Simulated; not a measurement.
## Tuning the hybrid under G0W0: BaTiO3 (Pm-3m)

Aim: G0W0 for BaTiO3 (Pm-3m) as the exact-exchange fraction of the start is raised.

Calculated with an electronic-structure code; G0W0 on a series of starts, plane waves, PAW.

**The experiments to reproduce.**

- Gap 3.2 eV: optical gap from first-derivative diffuse reflectance spectrum; UV-vis diffuse reflectance; powder (“Influence of Rapid Heat Treatment on the Photocatalytic Activity and Stability of Barium Titanates Against a Broad Range of Pollutants”, 2024, pmc:11596716).

- Gap 3.28 eV: optical gap from first-derivative diffuse reflectance spectrum; UV-vis diffuse reflectance; powder (commercial cubic reference powder, crystallite size 31.8 nm) (“Influence of Rapid Heat Treatment on the Photocatalytic Activity and Stability of Barium Titanates Against a Broad Range of Pollutants”, 2024, pmc:11596716).

## (1) Starting point

It takes space group Pm-3m (No. 221, cubic). Conventional cell: a = 4.006 Å, b = 4.006 Å, c = 4.006 Å, α = 90.00°, β = 90.00°, γ = 90.00°. Ba has 12 O at 2.83 Å nearest. Nearest to Ti lie 6 O at 2.00 Å. Nearest to O lie 2 Ti at 2.00 Å and 4 Ba at 2.83 Å. Farther neighbours and most contacts between anions are not listed.

The cell and positions come from the Crystallography Open Database and are kept as given unless a step says otherwise. Spin-orbit coupling is left out unless a step names it.

## (2) Start PBE

Now the one-shot GW correction: screening in the RPA, then the self-energy of the levels asked for. This step takes PAW set soft_1 files.

This step: G0W0 on PBE, plane waves, PAW; PAW set soft_1.

The input, input.yaml:

```yaml
crystal:
  lattice:
    - [4.006, 0.0, 0.0]
    - [0.0, 4.006, 0.0]
    - [0.0, 0.0, 4.006]
  atoms:
    - { symbol: Ba, position: [0.5, 0.5, 0.5] }
    - { symbol: Ti, position: [0.0, 0.0, 0.0] }
    - { symbol: O, position: [0.5, 0.0, 0.0] }
    - { symbol: O, position: [0.0, 0.5, 0.0] }
    - { symbol: O, position: [0.0, 0.0, 0.5] }
kpoints:
  mp_grid: { grid: [4, 4, 4] }
hamiltonian:
  xc: pbe
  pseudopotentials: { kind: paw, paw: { folder: soft_1 } }
scf:
  occupations: { method: fixed }
gw:
  n_empty_bands: 268
  ecut_chi: 150.0
  qp_bands: [v2, c2]
  qp_kpoints: band_edges
  screening: { model: contour_deformation }
```

Command:

```console
> dft run input.yaml --threads 3 --pin off --max-ram 92160MiB --backend cuda --events-out ev --progress --plain --runs-dir out --devices 1 --max-vram 13GiB
```

Numbers of over 12 decimals in the logs are rounded to 6 here.

What it wrote:

```text
GPUs: using 1 of 1 available (devices: 1).
Engine: dft, x86_64-unknown-linux-gnu
Pseudopotentials: kind: paw
Pseudopotential: Ba, paw, valence charge 10, recommended cutoff 420 eV (normal), soft_1/Ba.paw
Pseudopotential: Ti, paw, valence charge 12, recommended cutoff 420 eV (normal), soft_1/Ti.paw
Pseudopotential: O, paw, valence charge 6, recommended cutoff 420 eV (normal), soft_1/O.paw
Functional definition: PBE
  parameter kappa = 0.804
  parameter beta = 0.066725
  exchange = pbe_x(kappa = kappa, mu = beta*pi^2/3)
  correlation = pbe_c(beta = beta)
device memory: the entry about to start is reckoned to put 0.6 GiB on a device that reports 40.5 GiB free (of which the cap on the GPU budget leaves the run 13.0 GiB)
GPU FFT provider: cuFFT
GPU libraries: cuBLAS 13.8.2, cuFFT 12.4.0, cuSOLVER 12.3.4
Crystal: 5 atoms, lattice volume = 64.288 Å³
Basis set: ecut = 420 eV, 1237 PW (Γ)
Bands: 25, of which v1, the nominal top of the filled ones, is band 20 counted from 1 (19 counted from 0)
Symmetry: 48 space group operations
Space group: Pm-3m (ITA 221), of the structure as read, at distance tolerance 4.0e-5 Å
k-points: 10 of 64
Non-local potential: Ba, projectors of the file, l = 0: 3, l = 1: 2, l = 2: 2, l = 3: 2
Non-local potential: Ti, projectors of the file, l = 0: 3, l = 1: 2, l = 2: 3, l = 3: 1
Non-local potential: O, projectors of the file, l = 0: 2, l = 1: 2, l = 2: 1
PAW form: soft (Blöchl's): semilocal exchange-correlation on the pseudo side does not see the compensation charge
PAW one-centre angular grid: Ba, 194 points (default); XC on 64 Gauss nodes
PAW one-centre angular grid: Ti, 590 points (default); XC on 64 Gauss nodes
PAW one-centre angular grid: O, 110 points (default); XC on 64 Gauss nodes
Initial density: superposition of atomic densities (chi_scale 0.1, normalization cell, long waves kept (reshape's long-wave potential 0.00 eV rms))
Initial wavefunctions: pseudopotential atomic-orbital guess
GPU buffer pool allocated for 19683 grid points (all kernels)
GPU transforms: local potential and band sums: pruned to the plane-wave sphere, on 27×27×27
Functional: x = pbe(κ = 0.804, μ = 0.219515), c = pbe(β = 0.066725)
SCF iter   1: F=—  HF=-10160.049957 eV  |F-HF|=—  |Δ(HF+E_count)|=         —  Δρ=5.09e-2  dr2=2.06e0  ethr=3.10e-3  ⟨swp⟩=4.5  Hψ=957  notcnv=0  defer=17
preconditioner: auto → Resta (q_TF=auto, 2.521 Å⁻¹)  ε∞=5.8  [insulator: Δε(μ)=2.348 eV  Ē_g=11.561 eV  n_scr=18 (ndim 8)  ℏωp=25.4 eV  f_vac=0.000  ε∞_Penn≈5.8]
SCF iter   2: F=—  HF=-10159.753018 eV  |F-HF|=—  |Δ(HF+E_count)|=   2.97e-1  Δρ=2.44e-2  dr2=4.40e-1  ethr=3.10e-3  ⟨swp⟩=3.1  Hψ=526  notcnv=0  defer=11
SCF iter   3: F=—  HF=-10159.723390 eV  |F-HF|=—  |Δ(HF+E_count)|=   2.96e-2  Δρ=1.23e-2  dr2=1.18e-1  ethr=1.10e-3  ⟨swp⟩=2.0  Hψ=430  notcnv=0  defer=20
SCF iter   4: F=—  HF=-10159.719728 eV  |F-HF|=—  |Δ(HF+E_count)|=   3.66e-3  Δρ=8.62e-3  dr2=4.58e-2  ethr=2.96e-4  ⟨swp⟩=2.0  Hψ=416  notcnv=0  defer=21
SCF iter   5: F=—  HF=-10159.715141 eV  |F-HF|=—  |Δ(HF+E_count)|=   4.59e-3  Δρ=1.93e-3  dr2=2.14e-3  ethr=1.14e-4  ⟨swp⟩=2.0  Hψ=356  notcnv=0  defer=24
SCF iter   6: F=—  HF=-10159.715896 eV  |F-HF|=—  |Δ(HF+E_count)|=   7.55e-4  Δρ=3.59e-4  dr2=8.45e-5  ethr=5.34e-6  ⟨swp⟩=2.0  Hψ=373  notcnv=0  defer=25
SCF iter   7: F=—  HF=-10159.715938 eV  |F-HF|=—  |Δ(HF+E_count)|=   4.25e-5  Δρ=5.16e-5  dr2=1.58e-6  ethr=2.11e-7  ⟨swp⟩=2.4  Hψ=402  notcnv=0  defer=17
SCF iter   8: F=-10159.715939 eV  HF=-10159.715939 eV  |F-HF|=4.77e-8  |Δ(HF+E_count)|=   1.09e-6  Δρ=9.41e-6  dr2=7.39e-8  ethr=2.50e-10  ⟨swp⟩=6.9  Hψ=1171  notcnv=0
SCF 1 converged in 8 iterations: F = -10159.715939 eV  dr2 = 7.39e-8
[...]
device memory: the entry about to start is reckoned to put 0.7 GiB on a device that reports 40.3 GiB free (of which the cap on the GPU budget leaves the run 13.0 GiB)
NSCF: frozen V_eff on 10 k-points, pencils in batches of 32, up to order 100
[...]
device memory: the entry about to start is reckoned to put 4.0 GiB on a device that reports 40.4 GiB free (of which the cap on the GPU budget leaves the run 13.0 GiB)
NSCF: frozen V_eff on 10 k-points
G₀W₀ screening: q 1/10
[... further progress lines ...]
SCF converged after 8 iterations
Free energy (F): -10159.715939 eV
Harris-Foulkes:  -10159.715939 eV  (|F-HF|=4.77e-8)
Internal energy: -10159.715939 eV  (E = F + TS)
E sigma→0 (E₀):  -10159.715939 eV
Fermi energy:    10.237247 eV
--- Per-component energies (eV) ---
  E_band       = -143.029102
  E_kinetic    = 946.231083
  E_local      = -2175.783102  (includes V_loc(G=0)·N_el)
  E_nonlocal   = 307.128455
  E_hartree    = 836.196376
  E_xc         = -532.782574
  E_vxc        = -552.554998  (∫ρ·V_xc dr)
  E_paw        = -6722.302124  (= ΣΔE_a)
  E_vpaw       = -340.441592  (= ΣTr[D̂ρ^β])
  E_aug_tail   = 0.002149  (compensation charges beyond the density's cutoff)
  E_ewald      = -2818.406203
  E_smearing   = -0.000000  (= −TS)
  E_closure    = -0.000000  (closes the sum)
  Σ components = -10159.715939   (vs F -10159.715939, Δ=0.00e0)
--- Band table (eV; the first three rows and the last of 10) ---
  k-point 0: bands = [... 16 lower, 9.1355, 10.1341, 10.1341, 10.1341, 12.0283, 12.0283, 12.0283, 14.1698, ... 1 higher]
  k-point 1: bands = [... 16 lower, 8.7298, 9.0479, 9.8070, 9.8070, 12.0900, 12.9724, 12.9724, 14.1722, ... 1 higher]
  k-point 2: bands = [... 16 lower, 8.4306, 8.4306, 9.5693, 9.5693, 12.1541, 13.7397, 13.7397, 14.1745, ... 1 higher]
  k-point 9: bands = [... 16 lower, 7.8966, 10.2372, 10.2372, 10.2372, 14.4133, 14.4133, 14.4133, 17.0654, ... 1 higher]
--- G₀W₀: contour deformation, 7 samples at zero and on the imaginary axis and 1 off it, 64 q-points, 268 empty bands' worth ---
  eigenvalues of the whole cell's RPA ε∞ on this k-mesh (on a slab, of 1 + 4πα/V) = 7.0042, 7.0042, 7.0042; static W/v taken at q = 0 is 0.142770
  bands read: the sum over 288 bands ends inside a degenerate multiplet in 3 slots, whose members it reads at an even weight; the widest, k=0: bands 288 to 289 (counted from 1) at 1/2 each
  gw.qp_kpoints: band_edges: 9 of 10 stored k-points solved, in 1 pass; an edge of the gap read off the rows below is read off those points alone
    valence top: of the k-points left out ik 6 came nearest to being solved in a further pass, in band 20 (counted from 1, as in the quasiparticle table): it holds the edge there only if its correction is more favourable than any solved in that band by at least 0.582 eV; those differ by 0.056 eV
    conduction bottom: of the k-points left out ik 6 came nearest to being solved in a further pass, in band 21 (counted from 1, as in the quasiparticle table): it holds the edge there only if its correction is more favourable than any solved in that band by at least 1.385 eV; those differ by 0.048 eV
    ik  band        ε_KS         Σx   Σc(E_QP)       V_xc       Z   E_QP_lin       E_QP  E_QP is
     0    19     10.1341   -26.0321     4.4355   -21.2782  0.7166     9.8135     9.8158  root
     0    20     10.1341   -26.0321     4.4355   -21.2782  0.7166     9.8135     9.8158  root
     0    21     12.0283   -12.6294    -6.5995   -20.2840  0.7253    13.1108    13.0835  root
     0    22     12.0283   -12.6294    -6.5995   -20.2840  0.7253    13.1108    13.0835  root
     1    19      9.8070   -25.6946     4.3920   -20.9726  0.7139     9.4744     9.4770  root
     1    20      9.8070   -25.6946     4.3920   -20.9726  0.7139     9.4744     9.4770  root
     1    21     12.0900   -12.7517    -6.6936   -20.5201  0.7226    13.1936    13.1647  root
     1    22     12.9724   -14.1585    -6.5588   -21.7815  0.7022    14.0699    14.0365  root
     2    19      9.5693   -25.7420     4.5765   -20.8008  0.7118     9.2013     9.2046  root
     2    20      9.5693   -25.7420     4.5765   -20.8008  0.7118     9.2013     9.2046  root
     2    21     12.1541   -12.8869    -6.7950   -20.7773  0.7197    13.2804    13.2495  root
     2    22     13.7397   -14.7923    -7.1388   -23.0285  0.6771    14.8841    14.8371  root
     3    19      9.3283   -25.0672     4.1514   -20.5857  0.7120     8.9954     8.9982  root
     3    20      9.7879   -25.4639     4.6050   -20.5136  0.7051     9.4395     9.4426  root
[...]
8    22     14.0599   -14.7032    -7.4983   -23.2981  0.6689    15.2100    15.1565  root
     9    19     10.2372   -25.8486     4.7663   -20.7734  0.7054     9.9260     9.9283  root
     9    20     10.2372   -25.8486     4.7663   -20.7734  0.7054     9.9260     9.9283  root
     9    21     14.4133   -14.7030    -7.9036   -23.7019  0.6541    15.5642    15.5085  root
     9    22     14.4133   -14.7030    -7.9036   -23.7019  0.6541    15.5642    15.5085  root
```

Wall time 8.5 s (1 × NVIDIA H100 80GB HBM3 (shared by 6 runs) with 3 threads of AMD EPYC 7R13 (Zen 3), shared host); peak memory 1.2 GiB.

In the SCF lines HF is the Harris–Foulkes energy and dr2 the Hartree energy of the density residual, in eV; the loop may stop once dr2 is under the threshold and the program's other checks hold. Hψ counts applications of the Hamiltonian.

This step gave:

| Property | Result |
| --- | --- |
| bands summed | 288 |
| RPA ε∞ on this mesh (eigenvalues) | 7.004, 7.004, 7.004 |
| plane waves in the screening matrix | 257 |
| q-points in the mesh | 64 |
| G0W0 gap on the mesh | 3.155 eV |
| k of the valence top | -0.5, -0.5, -0.5 |
| k of the conduction bottom | 0, 0, 0 |
| starting gap on the mesh | 1.791 eV |
| Z at the valence top | 0.7054 |
| Z at the conduction bottom | 0.7253 |
| least direct G0W0 gap on the computed points | 3.268 eV |

The gap on the mesh goes from 1.79 eV to 3.16 eV, a correction of +1.36 eV. Between the two edge states, bare exchange in place of the xc potential would open the gap by 12.73 eV, and correlation takes back 11.37 eV.

## (3) Start PBE with 10 % screened exact exchange

The share of exact exchange in the start is moved, to follow start and result together. These starts are built on PBE, whatever the semilocal base run was.

This step: G0W0 on PBE, screened, (fraction 0.1, omega 0.2078 1/A), plane waves, PAW; PAW set soft_1.

input.yaml, as its differences from that of step 2:

```diff
@@ -14,3 +14,6 @@
 hamiltonian:
-  xc: pbe
+  xc:
+    exchange: pbe
+    correlation: pbe
+    exx: { coeff: 0.1, omega: 0.2078 }
   pseudopotentials: { kind: paw, paw: { folder: soft_1 } }
```

What it wrote:

```text
GPUs: using 1 of 1 available (devices: 1).
[...]
davidson cushion auto → on  (no smearing: the cushion is to keep the highest requested band from converging to the state above it; pin scf.eigensolver.cushion to override)
[...]
GPU FFT provider: cuFFT
GPU libraries: cuBLAS 13.8.2, cuFFT 12.4.0, cuSOLVER 12.3.4
Crystal: 5 atoms, lattice volume = 64.288 Å³
Basis set: ecut = 420 eV, 1237 PW (Γ)
Bands: 25, of which v1, the nominal top of the filled ones, is band 20 counted from 1 (19 counted from 0)
Symmetry: 48 space group operations
[...]
k-points: 10 of 64
[...]
GPU buffer pool allocated for 19683 grid points (all kernels)
[...]
SCF iter   1: F=—  HF=-10159.898658 eV  |F-HF|=—  |Δ(HF+E_count)|=         —  Δρ=4.87e-2  dr2=1.82e0  ethr=1.00e-1  ⟨swp⟩=4.4  Hψ=736  notcnv=0
[...]
0    19      9.7418   -26.0531     4.2686   -21.6774  0.7368     9.6346     9.6348  root
     0    20      9.7418   -26.0531     4.2686   -21.6774  0.7368     9.6346     9.6348  root
     0    21     12.1565   -12.3743    -6.4112   -19.6459  0.7442    13.0303    13.0168  root
     0    22     12.1565   -12.3743    -6.4112   -19.6459  0.7442    13.0303    13.0168  root
     1    19      9.4027   -25.7278     4.2362   -21.3695  0.7344     9.2803     9.2806  root
     1    20      9.4027   -25.7278     4.2362   -21.3695  0.7344     9.2803     9.2806  root
     1    21     12.2214   -12.4970    -6.5001   -19.8729  0.7416    13.1113    13.0971  root
     1    22     13.1300   -13.8322    -6.4189   -21.1360  0.7231    14.0320    14.0149  root
[...]
9    19      9.8393   -25.8806     4.5898   -21.2039  0.7262     9.7523     9.7525  root
     9    20      9.8393   -25.8806     4.5898   -21.2039  0.7262     9.7523     9.7525  root
     9    21     14.6711   -14.4964    -7.6122   -22.9934  0.6791    15.5833    15.5559  root
     9    22     14.6711   -14.4964    -7.6122   -22.9934  0.6791    15.5833    15.5559  root
[key lines of the parts left out:]
Free energy (F): -10161.199025 eV
Fermi energy:    9.839284 eV
```

Elapsed: 20 s, on 1 × NVIDIA H100 80GB HBM3 (shared by 6 runs) with 3 threads; peak memory 1.4 GiB; 28 s of CPU time.

Numbers from this step:

- bands summed: 288
- RPA ε∞ on this mesh (eigenvalues): 5.944, 5.944, 5.944
- plane waves in the screening matrix: 257
- q-points in the mesh: 64
- G0W0 gap on the mesh: 3.264 eV
- k of the valence top: -0.5, -0.5, -0.5
- k of the conduction bottom: 0, 0, 0
- starting gap on the mesh: 2.317 eV
- Z at the valence top: 0.7262
- Z at the conduction bottom: 0.7442
- least direct G0W0 gap on the computed points: 3.382 eV

Against the run with 4×4×4 mesh, 268 empty bands, screening to 150 eV, PAW set soft_1 files on PBE, the gap moves by +0.11 eV, while the start moved by +0.53 eV.

## (4) Start PBE with 15 % screened exact exchange

This step: G0W0 on PBE, screened, (fraction 0.15, omega 0.2078 1/A), plane waves, PAW; PAW set soft_1.

input.yaml, as its differences from that of step 3:

```diff
@@ -17,3 +17,3 @@
     correlation: pbe
-    exx: { coeff: 0.1, omega: 0.2078 }
+    exx: { coeff: 0.15, omega: 0.2078 }
   pseudopotentials: { kind: paw, paw: { folder: soft_1 } }
```

What it wrote:

```text
GPUs: using 1 of 1 available (devices: 1).
[...]
GPU FFT provider: cuFFT
GPU libraries: cuBLAS 13.8.2, cuFFT 12.4.0, cuSOLVER 12.3.4
Crystal: 5 atoms, lattice volume = 64.288 Å³
Basis set: ecut = 420 eV, 1237 PW (Γ)
Bands: 25, of which v1, the nominal top of the filled ones, is band 20 counted from 1 (19 counted from 0)
Symmetry: 48 space group operations
[...]
k-points: 10 of 64
[...]
1    21     12.2975   -12.3707    -6.4050   -19.5420  0.7504    13.0734    13.0637  root
     1    22     13.2175   -13.6728    -6.3458   -20.8010  0.7327    14.0117    13.9999  root
[...]
9    19      9.6344   -25.8965     4.5041   -21.4270  0.7358     9.6689     9.6689  root
     9    20      9.6344   -25.8965     4.5041   -21.4270  0.7358     9.6689     9.6689  root
     9    21     14.8066   -14.3923    -7.4751   -22.6310  0.6899    15.5879    15.5704  root
     9    22     14.8066   -14.3923    -7.4751   -22.6310  0.6899    15.5879    15.5704  root
[key lines of the parts left out:]
Free energy (F): -10161.973078 eV
Fermi energy:    9.634408 eV
```

Wall time 30 s (1 × NVIDIA H100 80GB HBM3 (shared by 6 runs) with 3 threads); peak memory 1.4 GiB; 36 s of CPU time.

Numbers from this step:

```
bands summed                                 : 288
RPA ε∞ on this mesh (eigenvalues)            : 5.535, 5.535, 5.535
plane waves in the screening matrix          : 257
G0W0 gap on the mesh                         : 3.315 eV
k of the valence top                         : -0.5, -0.5, -0.5
k of the conduction bottom                   : 0, 0, 0
starting gap on the mesh                     : 2.596 eV
least direct G0W0 gap on the computed points : 3.435 eV
```

Against the run with 4×4×4 mesh, 268 empty bands, screening to 150 eV, PAW set soft_1 files on PBE with 10 % screened exact exchange, the gap moves by +0.05 eV, while the start moved by +0.28 eV.

## (5) Start PBE with 20 % screened exact exchange

This step: G0W0 on PBE, screened, (fraction 0.2, omega 0.2078 1/A), plane waves, PAW; PAW set soft_1.

input.yaml, as its differences from that of step 4:

```diff
@@ -17,3 +17,3 @@
     correlation: pbe
-    exx: { coeff: 0.15, omega: 0.2078 }
+    exx: { coeff: 0.2, omega: 0.2078 }
   pseudopotentials: { kind: paw, paw: { folder: soft_1 } }
```

What it wrote:

```text
GPUs: using 1 of 1 available (devices: 1).
[...]
GPU FFT provider: cuFFT
GPU libraries: cuBLAS 13.8.2, cuFFT 12.4.0, cuSOLVER 12.3.4
Crystal: 5 atoms, lattice volume = 64.288 Å³
Basis set: ecut = 420 eV, 1237 PW (Γ)
Bands: 25, of which v1, the nominal top of the filled ones, is band 20 counted from 1 (19 counted from 0)
Symmetry: 48 space group operations
[...]
k-points: 10 of 64
[...]
1    21     12.3801   -12.2454    -6.3105   -19.2070  0.7588    13.0375    13.0313  root
     1    22     13.3106   -13.5159    -6.2708   -20.4590  0.7419    13.9907    13.9829  root
[...]
9    19      9.4256   -25.9125     4.4199   -21.6550  0.7449     9.5876     9.5880  root
     9    20      9.4256   -25.9125     4.4199   -21.6550  0.7449     9.5876     9.5880  root
     9    21     14.9466   -14.2879    -7.3417   -22.2635  0.7005    15.5908    15.5804  root
     9    22     14.9466   -14.2879    -7.3417   -22.2635  0.7005    15.5908    15.5804  root
[key lines of the parts left out:]
Free energy (F): -10162.768311 eV
Fermi energy:    9.425596 eV
```

Run time: 22 s. Hardware: 1 × NVIDIA H100 80GB HBM3 (shared by 6 runs) with 3 threads; peak memory 1.4 GiB.

This step gave:

```
bands summed                                 : 288
RPA ε∞ on this mesh (eigenvalues)            : 5.183, 5.183, 5.183
plane waves in the screening matrix          : 257
G0W0 gap on the mesh                         : 3.365 eV
k of the valence top                         : -0.5, -0.5, -0.5
k of the conduction bottom                   : 0, 0, 0
starting gap on the mesh                     : 2.886 eV
least direct G0W0 gap on the computed points : 3.487 eV
```

Against the run with 4×4×4 mesh, 268 empty bands, screening to 150 eV, PAW set soft_1 files on PBE with 15 % screened exact exchange, the gap moves by +0.05 eV, while the start moved by +0.29 eV.

(Continued in part 2 of 2.)

[Paths, hosts, dates, memory and timing lines, banners, echoed tables and standing remarks are left out of the program output.]

[Logs are printed without paths, hosts, clocks, repeated set-up lines and the standing remarks that a program may print on its own settings, such as how far it seeks lower states.]

[Runs of the session that timed out or met a known fault of the program may be left out.]

[Cells called generated may have been cut or substituted from an entry of the Crystallography Open Database or the Materials Project.]

[Hosts, paths, dates, database ids (printed as entryN), source tags and the programs' standing remarks are cut or masked in the printed files.]
